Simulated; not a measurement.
G0W0 rungs for MgIn2S4 (Fd-3m).

The structure is cubic, space group Fd-3m (No. 227). The conventional cell has a = 10.687 Å, b = 10.687 Å, c = 10.687 Å, α = 90.00°, β = 90.00°, γ = 90.00°. Mg has 4 S at 2.48 Å nearest. Nearest to In lie 6 S at 2.58 Å. Nearest to S lie 1 Mg at 2.48 Å and 3 In at 2.58 Å. Farther neighbours and most contacts between anions are not listed.

```
Mg In S
1.0
     0.00000    5.34350    5.34350
     5.34350    0.00000    5.34350
     5.34350    5.34350    0.00000
Mg In S
2 4 8
Direct
  0.00000 0.00000 0.00000
  0.25000 0.25000 0.25000
  0.62500 0.62500 0.62500
  0.12500 0.62500 0.62500
  0.62500 0.62500 0.12500
  0.62500 0.12500 0.62500
  0.38400 0.38400 0.38400
  0.40200 0.86600 0.86600
  0.38400 0.38400 0.84800
  0.86600 0.40200 0.86600
  0.84800 0.38400 0.38400
  0.86600 0.86600 0.86600
  0.38400 0.84800 0.38400
  0.86600 0.86600 0.40200
```

The cell and positions come from the Crystallography Open Database and are kept as given unless a step says otherwise.

Runs so far (start PBEsol, hard PAW files, 2×2×2 mesh). Times are wall times on 1 × NVIDIA H100 80GB HBM3 (shared by 3 runs) with 3 threads of AMD EPYC 7R13 (Zen 3), shared host, good to a factor of about two.

```tsv
bands summed	cutoff (eV)	gap on the mesh (eV)	time
986	120	2.785	18 s
2035	200	2.846	34 s
```

Q: What should the next rung give, with 3676 bands and screening to 300 eV, and where is the limit?

The error falls about as one over the bands when the cutoff rises with them. A line through the two highest rungs given predicts 2.872 eV; the run gave 2.874 eV, close to it. The two highest rungs put the limit near 2.909 eV, the pair below near 2.904 eV; their difference is a rough measure of what is unsettled in bands and cutoff; the mesh is a separate error.

Gaps are over the mesh's points; an edge off the mesh would be missed. Limits: not at the basis limit; no spin-orbit coupling; coarse k mesh.

[Paths, hosts, dates, memory and timing lines, banners, echoed tables and standing remarks are left out of the program output.]

[Logs are printed without paths, hosts, clocks, repeated set-up lines and the standing remarks that a program may print on its own settings, such as how far it seeks lower states.]

[Runs of the session that timed out or met a known fault of the program may be left out.]

[Cells called generated may have been cut or substituted from an entry of the Crystallography Open Database or the Materials Project.]

[Hosts, paths, dates, database ids (printed as entryN), source tags and the programs' standing remarks are cut or masked in the printed files.]
